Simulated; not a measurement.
# CaO (Fm-3m):Ge_Ca, thermodynamic levels from a 54-atom cell

Wanted: the transition levels of a substitutional impurity in CaO (Fm-3m), from a cell of 54 host atoms with 1 Ca taken out and 1 Ge put in.

Main program and level: unnamed code; place-levels on r2SCAN runs: charge-transition levels and formation energies with image-charge correction and potential alignment at the atomic sites; PAW set soft_1.

### 1. Set-up

The cell holds 54 atoms: 26 Ca, 27 O and 1 Ge. Its edges and angles: a = 10.173 Å, b = 10.173 Å, c = 10.173 Å, α = 60.0°, β = 60.0°, γ = 60.0°. It derives from CaO (space group Fm-3m). Nearest the centre at fractional (0.667, 0.667, 0.333): Ge51 at 0.00 Å, O28 at 2.40 Å, O44 at 2.40 Å, O32 at 2.40 Å, O34 at 2.40 Å, O46 at 2.40 Å, O50 at 2.40 Å, Ca21 at 3.39 Å.

Coordinates:

```xyz
54
Lattice="0.0000 7.1931 7.1931 7.1931 0.0000 7.1931 7.1931 7.1931 0.0000" Properties=species:S:1:pos:R:3 pbc="T T T"
Ca    0.0000    0.0000    0.0000
O     2.3977    2.3977    2.3977
Ca    2.3977    2.3977    0.0000
O     4.7954    4.7954    2.3977
Ca    4.7954    4.7954    0.0000
O     7.1931    7.1931    2.3977
Ca    2.3977    0.0000    2.3977
O     4.7954    2.3977    4.7954
Ca    4.7954    2.3977    2.3977
O     7.1931    4.7954    4.7954
Ca    7.1931    4.7954    2.3977
O     9.5908    7.1931    4.7954
Ca    4.7954    0.0000    4.7954
O     7.1931    2.3977    7.1931
Ca    7.1931    2.3977    4.7954
O     9.5908    4.7954    7.1931
Ca    9.5908    4.7954    4.7954
O    11.9885    7.1931    7.1931
Ca    0.0000    2.3977    2.3977
O     2.3977    4.7954    4.7954
Ca    2.3977    4.7954    2.3977
O     4.7954    7.1931    4.7954
Ca    4.7954    7.1931    2.3977
O     7.1931    9.5908    4.7954
Ca    2.3977    2.3977    4.7954
O     4.7954    4.7954    7.1931
Ca    4.7954    4.7954    4.7954
O     7.1931    7.1931    7.1931
Ca    7.1931    7.1931    4.7954
O     9.5908    9.5908    7.1931
Ca    4.7954    2.3977    7.1931
O     7.1931    4.7954    9.5908
Ca    7.1931    4.7954    7.1931
O     9.5908    7.1931    9.5908
Ca    9.5908    7.1931    7.1931
O    11.9885    9.5908    9.5908
Ca    0.0000    4.7954    4.7954
O     2.3977    7.1931    7.1931
Ca    2.3977    7.1931    4.7954
O     4.7954    9.5908    7.1931
Ca    4.7954    9.5908    4.7954
O     7.1931   11.9885    7.1931
Ca    2.3977    4.7954    7.1931
O     4.7954    7.1931    9.5908
Ca    4.7954    7.1931    7.1931
O     7.1931    9.5908    9.5908
Ca    7.1931    9.5908    7.1931
O     9.5908   11.9885    9.5908
Ca    4.7954    4.7954    9.5908
O     7.1931    7.1931   11.9885
Ge    7.1931    7.1931    9.5908
O     9.5908    9.5908   11.9885
Ca    9.5908    9.5908    9.5908
O    11.9885   11.9885   11.9885
```

Screening for the image-charge correction: ε∞ = 3.85, ε0 = 16.67, computed on the host (DFPT, PBEsol, on the r2SCAN cell), and a cell off the functional's own equilibrium shifts the ionic part.

The cell's shortest repeat is 10.2 Å.

### 2. The runs of each charge state

Levels follow from differences of total energies between charge states, each relaxed by itself.

Each atom starts 0.05 Å or so off its site in a random direction: a symmetric start keeps its symmetry, and would miss off-centre moves and Jahn–Teller distortions. Forces are taken at one point at (¼, ¼, ¼). The cell holds 1 electron more than the neutral one, with a uniform background that keeps it neutral on the whole. The electron count is odd, so at least one spin is unpaired; this run locks the moment at 1 μB.

The sampling was tested on the host first: at the k-points planned (1x1x1 shifted 0.25 0.25 0.25) its energy lies 0.005 eV an atom from the dense-mesh value, under the bound of 0.02 eV set for this test; that bounds the host's error, not the defect's.

One state's input; the others differ in charge, spin, start and seed, and in occupations where the table says so.

File qm1_M1.relax/input.yaml:

```yaml
crystal:
  lattice:
    - [0.0, 2.39769239, 2.39769239]
    - [2.39769239, 0.0, 2.39769239]
    - [2.39769239, 2.39769239, 0.0]
  atoms:
    - { symbol: Ca, position: [0.0, 0.0, 0.0] }
    - { symbol: O, position: [0.5, 0.5, 0.5] }
  supercell: [3, 3, 3]
  defects: [{ substitution: { at: 50, symbol: Ge } }]
total_charge: -1
basis:
  ecutwfc: 500
  xc_grid: 2
hamiltonian:
  xc: r2scan
  pseudopotentials: { kind: paw, paw: { folder: soft_1 } }
kpoints:
  mp_grid: { grid: [1, 1, 1], shift: [0.25, 0.25, 0.25] }
magnetization:
  spin_polarized: true
  initial_magnetization: 1
  spin_locking: { lock_magnetization: hard }
scf:
  occupations: { method: fixed }
  max_iter: 80
output:
  forces: true
  charged_corrections: { epsilon: 3.85, static_epsilon: 16.67 }
relax:
  f_tol: 0.02
  max_steps: 80
  random_displacement: { amplitude: 0.05, seed: 3187 }
checkpoint:
  write: "../qm1_M1.relax.run"
  compress: false
  write_wavefunctions: true
  write_every: 100000
```

On the command line:

```bash
$ dft run input.yaml --threads 4 --pin off --max-ram 15073MiB --backend cpu --events-out ev --progress --plain --runs-dir out
```

The relaxed structure is kept and the sampling changed to a 2×2×2 shifted mesh.

The run of this state that the levels use, under r2SCAN:

File qm1_M1.point/input.yaml:

```yaml
crystal:
  checkpoint: "../qm1_M1.relax.run"
  host: checkpoint
total_charge: -1
basis:
  ecutwfc: 500
  xc_grid: 2
hamiltonian:
  xc: r2scan
  pseudopotentials: { kind: paw, paw: { folder: soft_1 } }
kpoints:
  mp_grid: { grid: [2, 2, 2], shift: [0.5, 0.5, 0.5] }
magnetization:
  spin_polarized: true
  initial_magnetization: 1
  spin_locking: { lock_magnetization: hard }
scf:
  occupations: { method: fermi_dirac, width: 0.01 }
  max_iter: 80
output:
  forces: true
  eigenvalues: true
  charged_corrections:
    epsilon: 3.85
    static_epsilon: 16.67
    defect_position: [0.666667, 0.666667, 0.333333]
  eigenstates: { localisation: true }
  populations: true
  efg: {}
  band_densities: [{ bands: [v1, v1] }, { bands: [c1, c1] }]
  write_density: true
  write_potential: true
  volumetric_format: npy
  elf: true
checkpoint:
  read: "../qm1_M1.relax.run"
  write: "../qm1_M1.point.run"
  compress: false
  write_wavefunctions: false
  write_every: 100000
```

Relaxations under r2SCAN at one point at (¼, ¼, ¼); times on 4 threads of Arm Neoverse V2, shared host:

| charge | moment (μB) | occupations | outcome | steps | largest displacement against the far atoms (Å) | time |
| --- | --- | --- | --- | --- | --- | --- |
| −1 | 1 | fixed | converged | 5 | 0.03 | 3.4 min |
| 0 | 0 | fixed | converged | 10 | 0.34 | 2.4 min |
| +1 | 1 | fixed | converged | 8 | 0.37 | 3.9 min |
| +2 | 0 | fixed | converged | 6 | 0.38 | 90 s |

Single points under r2SCAN at a 2×2×2 shifted mesh; times on 4 threads of Arm Neoverse V2, shared host:

| charge | moment (μB) | occupations | outcome | time |
| --- | --- | --- | --- | --- |
| −1 | 1 | fermi-dirac | converged | 3.8 min |
| 0 | 0 | fermi-dirac | converged | 1.8 min |
| +1 | 1 | fermi-dirac | converged | 3.5 min |
| +2 | 0 | fermi-dirac | converged | 1.7 min |

Distances (Å) from Ge51 to the nearest atoms after relaxation with r2SCAN:

| charge | moment (μB) | 1. | 2. | 3. | 4. | 5. | 6. |
| --- | --- | --- | --- | --- | --- | --- | --- |
| −1 | 1 | O 2.42 | O 2.43 | O 2.43 | O 2.43 | O 2.43 | O 2.44 |
| 0 | 0 | O 2.09 | O 2.09 | O 2.09 | O 2.80 | O 2.80 | O 2.80 |
| +1 | 1 | O 1.90 | O 1.90 | O 1.90 | O 2.74 | O 2.74 | O 2.74 |
| +2 | 0 | O 2.02 | O 2.02 | O 2.02 | O 2.02 | O 2.02 | O 2.02 |

### 3. Levels against the band edges, r2SCAN

A charged cell interacts with its images and the background, and its potential has another zero than the host's. place-levels removes the first by a point-charge model, screened by the static dielectric constant since the ions have relaxed around the charge, and the second by comparing potentials at atoms far from the defect.

The host is a run of the defect-free crystal in the same cutoffs, grids and k-points, so that basis and sampling errors cancel in part in the differences. The host is run in a cell of 2 atoms on a matching mesh. Its band edges are searched through the zone by a band path, so the gap is smaller than, or equal to, that on the mesh. Chemical potentials are energies per atom of Ca (fcc) and Ge (diamond), run with the same functional and cutoff.

File levels.point.yaml:

```yaml
host:
  run: host.point.run
states: [qm1_M1.point.run, q0.point.run, qp1_M1.point.run, qp2.point.run]
geometry_from:
  qm1_M1.point.run: qm1_M1.relax.run
  q0.point.run: q0.relax.run
  qp1_M1.point.run: qp1_M1.relax.run
  qp2.point.run: qp2.relax.run
chemical_potentials:
  Ca:
    energy: -1821.671293
    dataset: <sha256 of the dataset>
  Ge:
    energy: -4302.915218
    dataset: "<sha256 of the dataset>"
epsilon: 3.85
static_epsilon: 16.67
vertical:
  - { from: qm1_M1.point.run, to: qm1_M1.point_neutral.run }
  - { from: qp1_M1.point.run, to: qp1_M1.point_neutral.run }
  - { from: qp2.point.run, to: qp2.point_neutral.run }
```

On the command line:

```bash
$ dft place-levels levels.point.yaml -- --threads 4 --pin off --max-ram 15073MiB
```

Numbers of over 12 decimals in the logs are rounded to 6 here.

Output:

```text
[... repeated set-up lines and file paths are left out, and long positions are rounded to six places ...]
(+2/+1) 2.165 eV above the valence edge, 2.033 eV under the conduction edge; not on the lower envelope
(+1/0) 1.741 eV above the valence edge, 2.456 eV under the conduction edge; not on the lower envelope
(0/-1) 4.372 eV above the valence edge (+4.765 eV without the band-filling correction), in the conduction band
(+2/0) 1.953 eV above the valence edge, 2.244 eV under the conduction edge: charges between them are lowest nowhere
formation energy of charge +2: +1.224 eV with the Fermi level at the valence edge
formation energy of charge +1: +3.389 eV with the Fermi level at the valence edge
formation energy of charge 0: +5.130 eV with the Fermi level at the valence edge
formation energy of charge -1: +9.502 eV with the Fermi level at the valence edge
vertical -1 to 0: no energy, since no alignment is typed
  the change from vertical[0].from (qm1_M1.point.run) to vertical[0].to (qm1_M1.point_neutral.run): by its potential at epsilon 3.85 it stands at 0.170 0.162 0.838, with an rms radius of about 6.0 Å (3.4 3.4 3.4 Å across the planes of the cell's vectors); [...]
vertical +1 to 0: no energy, since no alignment is typed
  the change from vertical[1].from (qp1_M1.point.run) to vertical[1].to (qp1_M1.point_neutral.run): by its potential at epsilon 3.85 it stands at 0.670 0.670 0.338, with an rms radius of about 2.1 Å (1.2 1.2 1.2 Å across the planes of the cell's vectors); [...]
vertical +2 to 0: no energy, since no alignment is typed
  the change from vertical[2].from (qp2.point.run) to vertical[2].to (qp2.point_neutral.run): by its potential at epsilon 3.85 it stands at 0.666 0.667 0.333, with an rms radius of about 4.5 Å (2.6 2.6 2.6 Å across the planes of the cell's vectors); [...]
  edges by r2scan, gap 4.197 eV; the host is sampled to repeats of 20.35 Å
  the defect's cells are sampled to repeats of 20.35 Å, like sampling
  charge +2: -67135.4244 eV with its correction of +0.506 eV, at epsilon 16.67, aligned at sites: -0.0222 eV, mean over 21 atomic sites at or beyond 5.09 Å from the defect at [0.6667, 0.6667, 0.3333], with +0.000000 for the charge's moments and without [...]
  charge +1: -67125.8227 eV with its correction of +0.129 eV, at epsilon 16.67, aligned at sites: -0.0084 eV, mean over 21 atomic sites at or beyond 5.09 Å from the defect at [0.6667, 0.6667, 0.3333], with +0.000000 for the charge's moments and without [...]
  charge 0: +0.000 eV for its dipole among its images, +0.093 omitted
  charge -1: -67104.4432 eV with its correction of +0.098 eV, at epsilon 16.67, aligned at sites: +0.0398 eV, mean over 21 atomic sites at or beyond 5.09 Å from the defect at [0.6667, 0.6667, 0.3333], with -0.000000 for the charge's moments and without [...]
  states[0] (qm1_M1.point.run): levels filled in part (TS 0.002 eV): its energy is of no whole electron's
  of states[3] (qp2.point.run): it parts from the run at its places by a charge that spreads by about 2.6 Å along one vector (1.4 Å or more is wide), by its potential at epsilon 3.85, taken for that of held ions (one typed too small widens it), where the cell [...]
  of states[2] (qp1_M1.point.run): its alignment with the host at atomic sites is doubtful: the cell is too small to show whether the defect's potential has decayed: take a larger one; stability_check_not_made
  of states[1] (q0.point.run): its alignment with the host at atomic sites is doubtful: the cell is too small to show whether the defect's potential has decayed: take a larger one; [...]
  of states[0] (qm1_M1.point.run): it parts from the run at its places by a charge that spreads by about 3.4 Å along one vector (1.4 Å or more is wide), by its potential at epsilon 3.85, taken for that of held ions (one typed too small widens it), where the [...]
  vertical[0].from (qm1_M1.point.run): levels filled in part (TS 0.002 eV): its energy is of no whole electron's
  of vertical[0].from (qm1_M1.point.run): its moments are held at its close (magnetization.spin_locking), by a field of 0.092 eV a Bohr magneton, and its energy and levels are of the state that this holds: a run that lets them go can end lower; [...]
  of vertical[1].from (qp1_M1.point.run): stability_check_not_made
  of vertical[2].from (qp2.point.run): it parts from the run at its places by a charge that spreads by about 2.6 Å along one vector (1.4 Å or more is wide), by its potential at epsilon 3.85, taken for that of held ions (one typed too small widens it), where [...]
  vertical[2].to (qp2.point_neutral.run): levels filled in part (TS 0.014 eV): its energy is of no whole electron's
```

Wall time 0.4 s (4 threads of Arm Neoverse V2, shared host).

Levels between the charges placed, in eV above the valence top:

|  | gap (eV) | (+2/+1) | (+1/0) | (0/−1) |
| --- | --- | --- | --- | --- |
| r2SCAN | 4.20 | 2.16 | 1.74 | 4.37 |

Corrections by state:

| charge | moment (μB) | image terms and alignment (eV) | band filling (eV) | ε used | over the lowest of its charge, as the program ranks them, band filling apart (eV) |
| --- | --- | --- | --- | --- | --- |
| +2 | 0.0 | 0.506 | - | 16.67 | 0.000 |
| +1 | 1.0 | 0.129 | - | 16.67 | 0.000 |
| 0 | 0.0 | 0.000 | - | - | 0.000 |
| −1 | 1.0 | 0.098 | -0.393 | 16.67 | 0.000 |

The charged structures listed were also run neutral, and place-levels reads from each pair, by the potential or the spins, how wide the charge is by which they differ; that can be the carrier of either run.

| charge | rms radius (Å) | spread where it is widest against the cell (Å) | wide from (Å) | reading |
| --- | --- | --- | --- | --- |
| +2 | 4.5 | 2.58 | 1.44 | wide |
| +1 | 2.1 | 1.24 | 1.44 | narrow |
| −1 | 6.0 | 3.45 | 1.44 | wide |

The neutral runs of these pairs need not share the spin of the lowest neutral state, and very wide values only mean spread over the cell.

From the program's caveats on the states, each cut to its opening words:

- charge +2: it parts from the run at its places by a charge that spreads by about 2.6 Å along one vector (1.4 Å or more is wide), by its potential at epsilon 3.85, taken [...]
- charge +2, +1 (1 μB), 0, −1 (1 μB): its alignment with the host at atomic sites is doubtful: the cell is too small to show whether the defect's potential has decayed: take a larger one
- charge +1 (1 μB), −1 (1 μB): flagged: stability check not made
- charge 0: the far atoms show a dipole or second moment of the defect's charge, for which the correction takes or leaves out 0.093 eV: further moments aren't read, and [...]
- charge −1 (1 μB): it parts from the run at its places by a charge that spreads by about 3.4 Å along one vector (1.4 Å or more is wide), by its potential at epsilon 3.85, taken [...]
- charge −1 (1 μB): a band-filling correction moves a carrier to the host's band edge, which changes its energy by -0.393 eV
- charge −1 (1 μB): its moments are held at its close (magnetization.spin_locking), by a field of 0.092 eV a Bohr magneton, and its energy and levels are of the state that this [...]

Chemical potentials of the elements' reference phases, run alike. Formation energy by charge state (elemental references; gap 4.20 eV):

| charge | at valence top (eV) | at conduction bottom (eV) | correction included (eV) |
| --- | --- | --- | --- |
| +2 | 1.22 | 9.62 | 0.51 |
| +1 | 3.39 | 7.59 | 0.13 |
| 0 | 5.13 | 5.13 | 0.00 |
| −1 | 9.50 | 5.30 | -0.29 |

```csv
Fermi level (eV),lowest formation energy (eV)
0.00,1.22
0.38,1.99
0.76,2.75
1.14,3.51
1.53,4.27
1.91,5.04
2.29,5.13
2.67,5.13
3.05,5.13
3.43,5.13
3.82,5.13
4.20,5.13
```

### 4. Effect of the sampling

The relaxations' own energies give the levels at their sampling, for comparison.

File levels.relax_mesh.yaml:

```yaml
host:
  run: host.relax.run
states: [qm1_M1.relax.run, q0.relax.run, qp1_M1.relax.run, qp2.relax.run]
chemical_potentials:
  Ca:
    energy: -1821.671293
    dataset: <sha256 of the dataset>
  Ge:
    energy: -4302.915218
    dataset: "<sha256 of the dataset>"
```

On the command line:

```bash
$ dft place-levels levels.relax_mesh.yaml -- --threads 4 --pin off --max-ram 15073MiB
```

Output:

```text
[...]
formation energy of charge +2: +1.229 eV with the Fermi level at the valence edge
formation energy of charge +1: +3.366 eV with the Fermi level at the valence edge
formation energy of charge 0: +5.084 eV with the Fermi level at the valence edge
formation energy of charge -1: +9.461 eV with the Fermi level at the valence edge
  edges by r2scan, gap 4.183 eV; the host is sampled to repeats of 10.17 Å
[... the lines on each state left out ...]
```

Wall time 0.12 s (4 threads).

Levels between neighbouring charges, in eV above the valence top:

|  | gap (eV) | (+2/+1) | (+1/0) | (0/−1) |
| --- | --- | --- | --- | --- |
| one point at (¼, ¼, ¼) | 4.18 | 2.14 | 1.72 | 4.38 |
| a 2×2×2 shifted mesh | 4.20 | 2.16 | 1.74 | 4.37 |

Going from one point at (¼, ¼, ¼) to a 2×2×2 shifted mesh moves the levels that carry no band-filling term by up to 0.03 eV and formation energies against the elements by up to 0.05 eV; band-filling terms, which differ between samplings, are in these energies.

### 5. Summary of results

```
gap of the host                                                             : 4.20 eV (r2SCAN)
level (plus 2/plus 1)                                                       : 2.16 eV above the valence top, not a change between lowest states
level (plus 1/0)                                                            : 1.74 eV above the valence top, not a change between lowest states
level (0/minus 1)                                                           : 4.37 eV above the valence top, past the conduction bottom (4.76 eV above the valence top without the band-filling term)
level (plus 2/0)                                                            : 1.95 eV above the valence top
lowest of the charges placed, just above the valence top (0.02 eV)          : +2
lowest of the charges placed, just below the conduction bottom (0.02 eV)    : 0
lowest formation energy at mid-gap of the charges run, elemental references : 5.13 eV
```

In words: Of the charges placed (−1, 0, +1 and +2), the lowest changes at 1.95 eV (+2/0) above the valence top, in a gap of 4.20 eV. (+2/0) passes over charge +1, which lies 0.21 eV above the two there; a lower structure or spin state of it, if missed, would change that. Charges above +2 were not placed, so these runs say nothing of levels that involve them. States placed: +2 at 0 μB; +1 at 1 μB; 0 at 0 μB; −1 at 1 μB. Other spin states or structures, where not listed, weren't placed. The program finds carriers beyond a band edge of the host and adds a band-filling term at charge −1 (-0.39 eV); steps to such a charge show no bound level, and a defect level inside a band would be read the same way. Ge is taken at its element; compounds, which aren't counted here, bound the chemical potentials and would shift these formation energies. Going from one point at (¼, ¼, ¼) to a 2×2×2 shifted mesh moves the levels that carry no band-filling term by up to 0.03 eV and formation energies against the elements by up to 0.05 eV; band-filling terms, which differ between samplings, are in these energies. The program doubts the alignment of potentials for at least one state, a sign that the cell is small. What this leaves open: r2SCAN makes the gap too small and tends to spread out bound carriers; where a gas molecule sets a chemical potential or the host's formation energy, its binding is uncorrected.

[Logs are printed without paths, hosts, clocks, repeated set-up lines and the standing remarks that a program may print on its own settings, such as how far it seeks lower states.]

[Hosts, paths, dates, database ids (printed as entryN), source tags and the programs' standing remarks are cut or masked in the printed files.]

[Where a table of states has a column of steps, it counts the stored structures, which are thinned; the runs took as many ionic steps or more.]

[A defect's name tells the site on which it was built; relaxed atoms can leave that site.]

[For some hosts the program warned that the k-mesh of the response run may be too coarse for force constants and the static dielectric constant; such warnings are not shown here.]
